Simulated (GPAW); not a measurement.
An input for GPAW 26.7.0 (BaS (Fm-3m)):

```python
import json
import numpy as np
from gpaw.mpi import world
from gpaw.response.g0w0 import G0W0

gw = G0W0('full.gpw',
    filename='gw',
    kpts=[0, 5],
    bands=(6, 10),
    ecut=150,
    nbands=271,
    integrate_gamma='sphere',
    ppa=True)
gw.calculate()
res = {mode: {k: v for k, v in r.items() if k != 'sigma_eskwn'}
       for mode, r in gw.all_results.items()}

if world.rank == 0:
    with open('result.json', 'w') as f:
        json.dump(res, f, default=lambda x: x.tolist())
```

```sh
mpirun -n 4 gpaw python run.py
```

The stored states that it reads are on a 4×4×4 mesh. The structure is cubic, space group Fm-3m (No. 225). Conventional cell: a = 6.387 Å, b = 6.387 Å, c = 6.387 Å, α = 90.00°, β = 90.00°, γ = 90.00°. Ba has 6 S at 3.19 Å nearest. S has 6 Ba at 3.19 Å nearest. Farther neighbours and most contacts between anions are not listed.

Q: Estimate wall time and host memory on 4 MPI ranks of Intel Xeon Platinum 8375C at 2.90GHz (Ice Lake), shared host.

It took 2.6 min; on shared hardware allow 77 s to 5.1 min. Peak host memory was 1.4 GiB.

The screening grows as filled bands × empty bands × pairs of k points, times the square of the screening basis for the matrix.

[Paths, hosts, dates, memory and timing lines, banners, echoed tables and standing remarks are left out of the program output.]

[Logs are printed without paths, hosts, clocks, repeated set-up lines and the standing remarks that a program may print on its own settings, such as how far it seeks lower states.]

[Runs of the session that timed out or met a known fault of the program may be left out.]

[Hosts, paths, dates, database ids (printed as entryN), source tags and the programs' standing remarks are cut or masked in the printed files.]
